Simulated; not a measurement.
# Bi2Te2Pb2S3 (P-3m1): the gap under strain at three levels, part 4 of 4

Aim: how the gap of Bi2Te2Pb2S3 (P-3m1) follows strain, by a semilocal functional, a hybrid and G0W0.

A semilocal functional, HSE06 and G0W0, plane waves, PAW. Known limits of the many-body steps: not at the basis limit; model gap, bands may invert with spin-orbit coupling; no spin-orbit coupling; coarse k mesh.

So far. Step 17 (Biaxial in xy -1.0 %: PBE): The gap is direct, at Γ. Step 18 (Biaxial in xy -1.0 %: G0W0): The gap on the mesh goes from 0.38 eV to 0.68 eV, a correction of +0.30 eV. Between the two edge states, bare exchange in place of the xc potential would open the gap by 3.75 eV, and correlation takes back 3.45 eV.

## 19. Biaxial in xy -1.0 %: HSE06

This step: DFT, HSE06, plane waves, PAW; PAW set soft_1.

Input file input.yaml:

```yaml
crystal:
  lattice:
    - [4.2153012, 0.0, 0.0]
    - [-2.1076506, 3.6505579238, 0.0]
    - [0.0, 0.0, 16.9431]
  atoms:
    - { symbol: Bi, position: [0.0, 0.0, 0.1941169883] }
    - { symbol: Bi, position: [0.0, 0.0, 0.8058830117] }
    - { symbol: Te, position: [0.3333333333, 0.6666666667, 0.9126162452] }
    - { symbol: Te, position: [0.6666666667, 0.3333333333, 0.0873837548] }
    - { symbol: Pb, position: [0.3333333333, 0.6666666667, 0.6014332951] }
    - { symbol: Pb, position: [0.6666666667, 0.3333333333, 0.3985667049] }
    - { symbol: S, position: [0.3333333333, 0.6666666667, 0.2982317828] }
    - { symbol: S, position: [0.6666666667, 0.3333333333, 0.7017682172] }
    - { symbol: S, position: [0.0, 0.0, 0.5] }
kpoints:
  mp_grid: { grid: [6, 6, 2] }
  band_path:
    path:
      - [0.0, 0.0, 0.0]
      - [0.5, 0.0, 0.0]
      - [0.33333333, 0.33333333, 0.0]
      - [0.0, 0.0, 0.5]
      - [0.5, 0.0, 0.5]
      - [0.33333333, 0.33333333, 0.5]
    npoints: 1
hamiltonian:
  xc: hse06
  pseudopotentials: { kind: paw, paw: { folder: soft_1 } }
scf:
  occupations: { method: fixed }
  n_extra_bands: 7
output:
  eigenvalues: true
```

On the command line:

```sh
> dft run input.yaml --threads 2 --pin off --max-ram 92160MiB --backend cuda --events-out ev --progress --plain --runs-dir out --devices 1 --max-vram 13GiB
```

Numbers of over 12 decimals in the logs are rounded to 6 here.

What it wrote:

```text
[...]
GPUs: using 1 of 1 available (devices: 1).
[...]
GPU FFT provider: cuFFT
GPU libraries: cuBLAS 13.8.2, cuFFT 12.4.0, cuSOLVER 12.3.4
Crystal: 9 atoms, lattice volume = 260.724 Å³
Basis set: ecut = 420 eV, 5055 PW (Γ)
Bands: 61, of which v1, the nominal top of the filled ones, is band 54 counted from 1 (53 counted from 0)
Symmetry: 12 space group operations
[...]
k-points: 14 of 72
[...]
Fermi energy:    8.458369 eV
[...]
--- Band table (eV; the first three rows and the last of 14) ---
  k-point 0: bands = [... 50 lower, 7.4610, 7.4694, 7.4694, 8.4584, 9.2387, 10.2089, 10.2960, 10.2960, ... 3 higher]
  k-point 1: bands = [... 50 lower, 7.4608, 7.4608, 7.8489, 8.1394, 9.5998, 9.8945, 10.4292, 10.4292, ... 3 higher]
  k-point 2: bands = [... 50 lower, 7.2647, 7.2969, 7.3270, 8.0020, 9.9984, 10.3996, 10.7333, 11.0302, ... 3 higher]
  k-point 13: bands = [... 50 lower, 6.8099, 6.9205, 7.0152, 7.0152, 10.7500, 10.7500, 11.2595, 11.5296, ... 3 higher]
[key lines of the parts left out:]
Free energy (F): -65310.391659 eV
```

The job ended after 81 s (1 × NVIDIA H100 80GB HBM3 (shared by 6 runs) with 2 threads of AMD EPYC 7R13 (Zen 3), shared host; peak memory 2.1 GiB; 2 min of CPU time).

Numbers from this step:

```yaml
gap: 0.7803 eV
valence_top_at: Γ
conduction_bottom_at: Γ
least_direct_gap: 0.7803 eV
```

The gap stands +0.41 eV against PBE.

## 20. Uniaxial along x +1.5 %: relaxing the ions

This step: DFT, PBE, plane waves, PAW; PAW set soft_1.

The cell differs from the one that the last finished run ended in (a 4.215 → 4.322 Å, b 4.215 → 4.274 Å, γ 120.0 → 120.4°).

Input file input.yaml:

```yaml
crystal:
  lattice:
    - [4.3217482, 0.0, 0.0]
    - [-2.1608741, 3.6874322463, 0.0]
    - [0.0, 0.0, 16.9431]
  atoms:
    - { symbol: Bi, position: [0.0, 0.0, 0.1952789697] }
    - { symbol: Bi, position: [0.0, 0.0, 0.8047210303] }
    - { symbol: Te, position: [0.3333333333, 0.6666666667, 0.9104725377] }
    - { symbol: Te, position: [0.6666666667, 0.3333333333, 0.0895274623] }
    - { symbol: Pb, position: [0.3333333333, 0.6666666667, 0.6011004] }
    - { symbol: Pb, position: [0.6666666667, 0.3333333333, 0.3988996] }
    - { symbol: S, position: [0.3333333333, 0.6666666667, 0.2989432599] }
    - { symbol: S, position: [0.6666666667, 0.3333333333, 0.7010567401] }
    - { symbol: S, position: [0.0, 0.0, 0.5] }
kpoints:
  mp_grid: { grid: [6, 6, 2] }
hamiltonian:
  xc: pbe
  pseudopotentials: { kind: paw, paw: { folder: soft_1 } }
scf:
  occupations: { method: fermi_dirac, width: 0.02 }
relax:
  f_tol: 0.01
```

What it wrote:

```text
GPUs: using 1 of 1 available (devices: 1).
[...]
GPU FFT provider: cuFFT
GPU libraries: cuBLAS 13.8.2, cuFFT 12.4.0, cuSOLVER 12.3.4
Crystal: 9 atoms, lattice volume = 270.008 Å³
Basis set: ecut = 420 eV, 5251 PW (Γ), exchange–correlation on 60×60×240 points (8 copies of the dense FFT grid, shifted against one another)
Bands: 65, of which v1, the nominal top of the filled ones, is band 54 counted from 1 (53 counted from 0)
[...]
atoms:
    - { symbol: Bi, position: [-0.00166007, -0.00332014, 0.196275] }
    - { symbol: Bi, position: [0.00166007, 0.00332014, 0.803725] }
    - { symbol: Te, position: [0.336645, 0.673290, 0.908778] }
    - { symbol: Te, position: [0.663355, 0.326710, 0.091222] }
    - { symbol: Pb, position: [0.333750, 0.667499, 0.600796] }
    - { symbol: Pb, position: [0.666250, 0.332501, 0.399204] }
    - { symbol: S, position: [0.332280, 0.664561, 0.299629] }
    - { symbol: S, position: [0.667720, 0.335439, 0.700371] }
    - { symbol: S, position: [0, 0, 0.5] }
[key lines of the parts left out:]
SCF converged after 2 iterations
Free energy (F): -65286.066678 eV
Fermi energy:    8.277140 eV
```

Elapsed: 25 s, on 1 × NVIDIA H100 80GB HBM3 (shared by 6 runs) with 2 threads; peak memory 1 GiB.

Relaxation path:

```csv
step,energy less that of the first step (eV),largest force component (eV/Å)
1,0.0000,0.0886
2,-0.0017,0.0717
3,-0.0030,0.0074
4,-0.0030,0.0075
```

Forces are held to the 4 operations that the run works with; a distortion that breaks them can't arise in this run.

The atoms that moved most (Å):

```csv
atom,dx,dy,dz,length
Te4,0.000,-0.024,0.029,0.038
Te3,0.000,0.024,-0.029,0.038
Bi1,0.000,-0.012,0.017,0.021
Bi2,0.000,0.012,-0.017,0.021
S7,0.000,-0.008,0.012,0.014
S8,0.000,0.008,-0.012,0.014
Pb6,0.000,-0.003,0.005,0.006
Pb5,0.000,0.003,-0.005,0.006
```

Final coordinates:

```cif
data_structure
_symmetry_space_group_name_H-M 'P 1'
_symmetry_Int_Tables_number 1
_cell_length_a 4.3217
_cell_length_b 4.2739
_cell_length_c 16.9431
_cell_angle_alpha 90.000
_cell_angle_beta 90.000
_cell_angle_gamma 120.371
_cell_volume 270.01
loop_
_atom_site_label
_atom_site_type_symbol
_atom_site_fract_x
_atom_site_fract_y
_atom_site_fract_z
_atom_site_occupancy
Bi1 Bi 0.99834 0.99668 0.19627 1
Bi2 Bi 0.00166 0.00332 0.80373 1
Te3 Te 0.33665 0.67329 0.90878 1
Te4 Te 0.66335 0.32671 0.09122 1
Pb5 Pb 0.33375 0.66750 0.60080 1
Pb6 Pb 0.66625 0.33250 0.39920 1
S7 S 0.33228 0.66456 0.29963 1
S8 S 0.66772 0.33544 0.70037 1
S9 S 0.00000 0.00000 0.50000 1
```

## 21. Uniaxial along x +1.5 %: PBE

Input file input.yaml:

```yaml
crystal:
  lattice:
    - [4.3217482, 0.0, 0.0]
    - [-2.1608741, 3.6874322463, 0.0]
    - [0.0, 0.0, 16.9431]
  atoms:
    - { symbol: Bi, position: [-0.00166007, -0.0033201399, 0.1962748032] }
    - { symbol: Bi, position: [0.00166007, 0.0033201399, 0.8037251968] }
    - { symbol: Te, position: [0.3366450014, 0.6732900027, 0.9087783759] }
    - { symbol: Te, position: [0.6633549986, 0.3267099973, 0.0912216241] }
    - { symbol: Pb, position: [0.3337497212, 0.6674994423, 0.6007958628] }
    - { symbol: Pb, position: [0.6662502788, 0.3325005577, 0.3992041372] }
    - { symbol: S, position: [0.3322804433, 0.6645608866, 0.2996292364] }
    - { symbol: S, position: [0.6677195567, 0.3354391134, 0.7003707636] }
    - { symbol: S, position: [0.0, 0.0, 0.5] }
kpoints:
  mp_grid: { grid: [6, 6, 2] }
  band_path:
    path:
      - [0.0, 0.0, 0.0]
      - [0.5, 0.0, 0.0]
      - [0.33333333, 0.33333333, 0.0]
      - [0.0, 0.0, 0.5]
      - [0.5, 0.0, 0.5]
      - [0.33333333, 0.33333333, 0.5]
    npoints: 1
hamiltonian:
  xc: pbe
  pseudopotentials: { kind: paw, paw: { folder: soft_1 } }
scf:
  occupations: { method: fermi_dirac, width: 0.02 }
  n_extra_bands: 7
output:
  eigenvalues: true
  forces: true
  stress: true
```

What it wrote:

```text
[...]
GPUs: using 1 of 1 available (devices: 1).
[...]
GPU FFT provider: cuFFT
GPU libraries: cuBLAS 13.8.2, cuFFT 12.4.0, cuSOLVER 12.3.4
Crystal: 9 atoms, lattice volume = 270.008 Å³
Basis set: ecut = 420 eV, 5251 PW (Γ), exchange–correlation on 60×60×240 points (8 copies of the dense FFT grid, shifted against one another)
[...]
k-point 0: bands = [... 50 lower, 7.2471, 7.2752, 7.3463, 8.0821, 8.4721, 9.3511, 9.5708, 9.6209, ... 3 higher]
  k-point 1: bands = [... 50 lower, 7.2339, 7.3339, 7.5177, 7.7944, 8.8228, 9.0973, 9.7117, 9.7428, ... 3 higher]
  k-point 2: bands = [... 50 lower, 7.1396, 7.1516, 7.2649, 7.7379, 9.1890, 9.5906, 9.9847, 10.2160, ... 3 higher]
  k-point 25: bands = [... 50 lower, 6.6306, 6.9649, 7.4453, 7.4825, 9.7454, 9.8731, 10.2669, 10.5842, ... 3 higher]
[key lines of the parts left out:]
SCF converged after 9 iterations
Free energy (F): -65286.066678 eV
Fermi energy:    8.277124 eV
P = ⅓ Tr σ = 0.3510 GPa (3.510 kbar)
```

Wall time 12 s (1 × NVIDIA H100 80GB HBM3 (shared by 6 runs) with 2 threads); peak memory 1 GiB; 19 s of CPU time.

This step gave:

```
pressure             : 0.3510 GPa
gap                  : 0.3899 eV
valence top at       : Γ
conduction bottom at : Γ
least direct gap     : 0.3899 eV
```

The gap is direct, at Γ.

## 22. Uniaxial along x +1.5 %: G0W0

This step: G0W0 on PBE, plane waves, PAW; PAW set soft_1.

input.yaml, the sections that differ from step 21:

```yaml
kpoints:
  mp_grid: { grid: [6, 6, 2] }
scf:
  occupations: { method: fixed }
gw:
  n_empty_bands: 1000
  ecut_chi: 140.0
  qp_bands: [v3, c3]
  qp_kpoints: band_edges
  screening: { model: contour_deformation }
# crystal, hamiltonian: as in step 21
# output: removed
```

What it wrote:

```text
GPUs: using 1 of 1 available (devices: 1).
[...]
GPU FFT provider: cuFFT
GPU libraries: cuBLAS 13.8.2, cuFFT 12.4.0, cuSOLVER 12.3.4
Crystal: 9 atoms, lattice volume = 270.008 Å³
Basis set: ecut = 420 eV, 5251 PW (Γ)
Bands: 65, of which v1, the nominal top of the filled ones, is band 54 counted from 1 (53 counted from 0)
Symmetry: 4 space group operations
[...]
k-points: 26 of 72
[...]
1    55      8.8228    -9.8789    -2.8619   -12.5923  0.7655     8.6747     8.6743  root
[...]
25    54      7.4825   -16.5664     1.0759   -15.0548  0.7354     7.0622     7.0468  root
    25    55      9.7454    -8.9870    -3.4503   -12.3740  0.7625     9.6822     9.6821  root
    25    56      9.8731    -9.2193    -3.5074   -12.6948  0.7613     9.8413     9.8412  root
    25    57     10.2669    -9.4194    -3.6100   -13.0034  0.7532    10.2409    10.2409  root
[key lines of the parts left out:]
SCF converged after 10 iterations
Free energy (F): -65286.066756 eV
Fermi energy:    8.082155 eV
```

The job ended after 9.6 min (1 × NVIDIA H100 80GB HBM3 (shared by 6 runs) with 2 threads; peak memory 8 GiB).

This step gave:

- bands summed: 1054
- RPA ε∞ on this mesh (eigenvalues): 17.92, 18.01, 19.99
- plane waves in the screening matrix: 983
- G0W0 gap on the mesh: 0.7061 eV
- k of the valence top: 0, 0, 0
- k of the conduction bottom: 0, 0, 0
- starting gap on the mesh: 0.3899 eV
- least direct G0W0 gap on the computed points: 0.7061 eV

The gap on the mesh goes from 0.39 eV to 0.71 eV, a correction of +0.32 eV. Between the two edge states, bare exchange in place of the xc potential would open the gap by 3.83 eV, and correlation takes back 3.52 eV.

## 23. Uniaxial along x +1.5 %: HSE06

This step: DFT, HSE06, plane waves, PAW; PAW set soft_1.

input.yaml, as its differences from that of step 22:

```diff
@@ -17,4 +17,13 @@
   mp_grid: { grid: [6, 6, 2] }
+  band_path:
+    path:
+      - [0.0, 0.0, 0.0]
+      - [0.5, 0.0, 0.0]
+      - [0.33333333, 0.33333333, 0.0]
+      - [0.0, 0.0, 0.5]
+      - [0.5, 0.0, 0.5]
+      - [0.33333333, 0.33333333, 0.5]
+    npoints: 1
 hamiltonian:
-  xc: pbe
+  xc: hse06
   pseudopotentials: { kind: paw, paw: { folder: soft_1 } }
@@ -22,7 +31,4 @@
   occupations: { method: fixed }
-gw:
-  n_empty_bands: 1000
-  ecut_chi: 140.0
-  qp_bands: [v3, c3]
-  qp_kpoints: band_edges
-  screening: { model: contour_deformation }
+  n_extra_bands: 7
+output:
+  eigenvalues: true
```

What it wrote:

```text
[...]
GPUs: using 1 of 1 available (devices: 1).
[...]
GPU FFT provider: cuFFT
GPU libraries: cuBLAS 13.8.2, cuFFT 12.4.0, cuSOLVER 12.3.4
Crystal: 9 atoms, lattice volume = 270.008 Å³
Basis set: ecut = 420 eV, 5251 PW (Γ)
Bands: 61, of which v1, the nominal top of the filled ones, is band 54 counted from 1 (53 counted from 0)
Symmetry: 4 space group operations
[...]
k-points: 26 of 72
[...]
Fermi energy:    7.783202 eV
[...]
--- Band table (eV; the first three rows and the last of 26) ---
  k-point 0: bands = [... 50 lower, 6.8007, 6.9047, 6.9219, 7.7832, 8.5927, 9.4727, 9.7067, 9.7572, ... 3 higher]
  k-point 1: bands = [... 50 lower, 6.7907, 6.8968, 7.2065, 7.5383, 8.8963, 9.2061, 9.8509, 9.8954, ... 3 higher]
  k-point 2: bands = [... 50 lower, 6.6670, 6.7287, 6.8519, 7.3788, 9.3362, 9.7311, 10.1591, 10.3999, ... 3 higher]
  k-point 25: bands = [... 50 lower, 6.0939, 6.5091, 7.0224, 7.0925, 9.9283, 10.0656, 10.4792, 10.8144, ... 3 higher]
[key lines of the parts left out:]
Free energy (F): -65310.393062 eV
```

The job ended after 1.8 min (1 × NVIDIA H100 80GB HBM3 (shared by 6 runs) with 2 threads; peak memory 2.3 GiB).

This step gave:

- gap: 0.8095 eV
- valence top at: Γ
- conduction bottom at: Γ
- least direct gap: 0.8095 eV

The gap stands +0.42 eV against PBE.

## 24. Gaps under strain

Gaps in eV; G0W0 is the start's gap plus the shift on one mesh and one count of bands for all cells.

```csv
strain,PBE,G0W0@PBE,HSE06,"change, PBE","change, G0W0@PBE","change, HSE06"
unstrained,0.39,0.70,0.80,-,-,-
hydrostatic -4.0 %,0.09,-,-,−0.299,-,-
hydrostatic +4.0 %,0.60,0.92,1.06,+0.208,+0.222,+0.258
uniaxial along z +4.0 %,0.65,0.98,1.09,+0.265,+0.277,+0.291
biaxial in xy -1.0 %,0.38,0.68,0.78,−0.013,−0.023,−0.022
uniaxial along x +1.5 %,0.39,0.71,0.81,+0.002,+0.006,+0.007
```

## 25. Summary of results

```json
{
 "unstrained": "PBE 0.39, G0W0@PBE 0.70, HSE06 0.80 eV",
 "hydrostatic +4.0 %": "PBE 0.60, G0W0@PBE 0.92, HSE06 1.06 eV",
 "uniaxial along z +4.0 %": "PBE 0.65, G0W0@PBE 0.98, HSE06 1.09 eV",
 "biaxial in xy -1.0 %": "PBE 0.38, G0W0@PBE 0.68, HSE06 0.78 eV",
 "uniaxial along x +1.5 %": "PBE 0.39, G0W0@PBE 0.71, HSE06 0.81 eV"
}
```

Hydrostatic +4.0 %: the G0W0@PBE gap changes by +0.22 eV. Uniaxial along z +4.0 %: the G0W0@PBE gap changes by +0.28 eV. Biaxial in xy -1.0 %: the G0W0@PBE gap changes by under 0.03 eV, which these settings can't resolve. Uniaxial along x +1.5 %: the G0W0@PBE gap changes by under 0.03 eV, which these settings can't resolve. The slope for hydrostatic strain is +0.056 eV for each per cent, between unstrained and hydrostatic +4.0 %. The slope for uniaxial z strain is +0.069 eV for each per cent, between unstrained and uniaxial along z +4.0 %. PBE misses the unstrained G0W0@PBE gap by −0.31 eV but its changes by 0.014 eV at most. HSE06 misses the unstrained G0W0@PBE gap by +0.10 eV but its changes by 0.036 eV at most. Levels are read on the mesh, at the zone's corners and at the band edges found on the unstrained path, so a valley that moves off them is missed. The count of screening plane waves jumps between cells, which leaves noise of a few hundredths of an eV in G0W0. The 6×6×2 mesh is coarse for this cell (its supercell is 26 Å along the shortest edge). The RPA ε∞ on it, from the PBE start, is 18.26 and 21.51; such meshes misread the long-range screening, most where the gap is narrow. Where an edge is built on 6p states of lead, bismuth or thallium, scalar-relativistic gaps usually stand too wide, by a few tenths to over one eV. With atoms this heavy and so narrow a gap, spin-orbit coupling can invert the bands. These scalar-relativistic gaps are then model values, not to be set against experiment, and a spin-orbit change taken from DFT can't simply be added.

[Paths, hosts, dates, memory and timing lines, banners, echoed tables and standing remarks are left out of the program output.]

[Logs are printed without paths, hosts, clocks, repeated set-up lines and the standing remarks that a program may print on its own settings, such as how far it seeks lower states.]

[Runs of the session that timed out or met a known fault of the program may be left out.]

[Cells called generated may have been cut or substituted from an entry of the Crystallography Open Database or the Materials Project.]

[Hosts, paths, dates, database ids (printed as entryN), source tags and the programs' standing remarks are cut or masked in the printed files.]
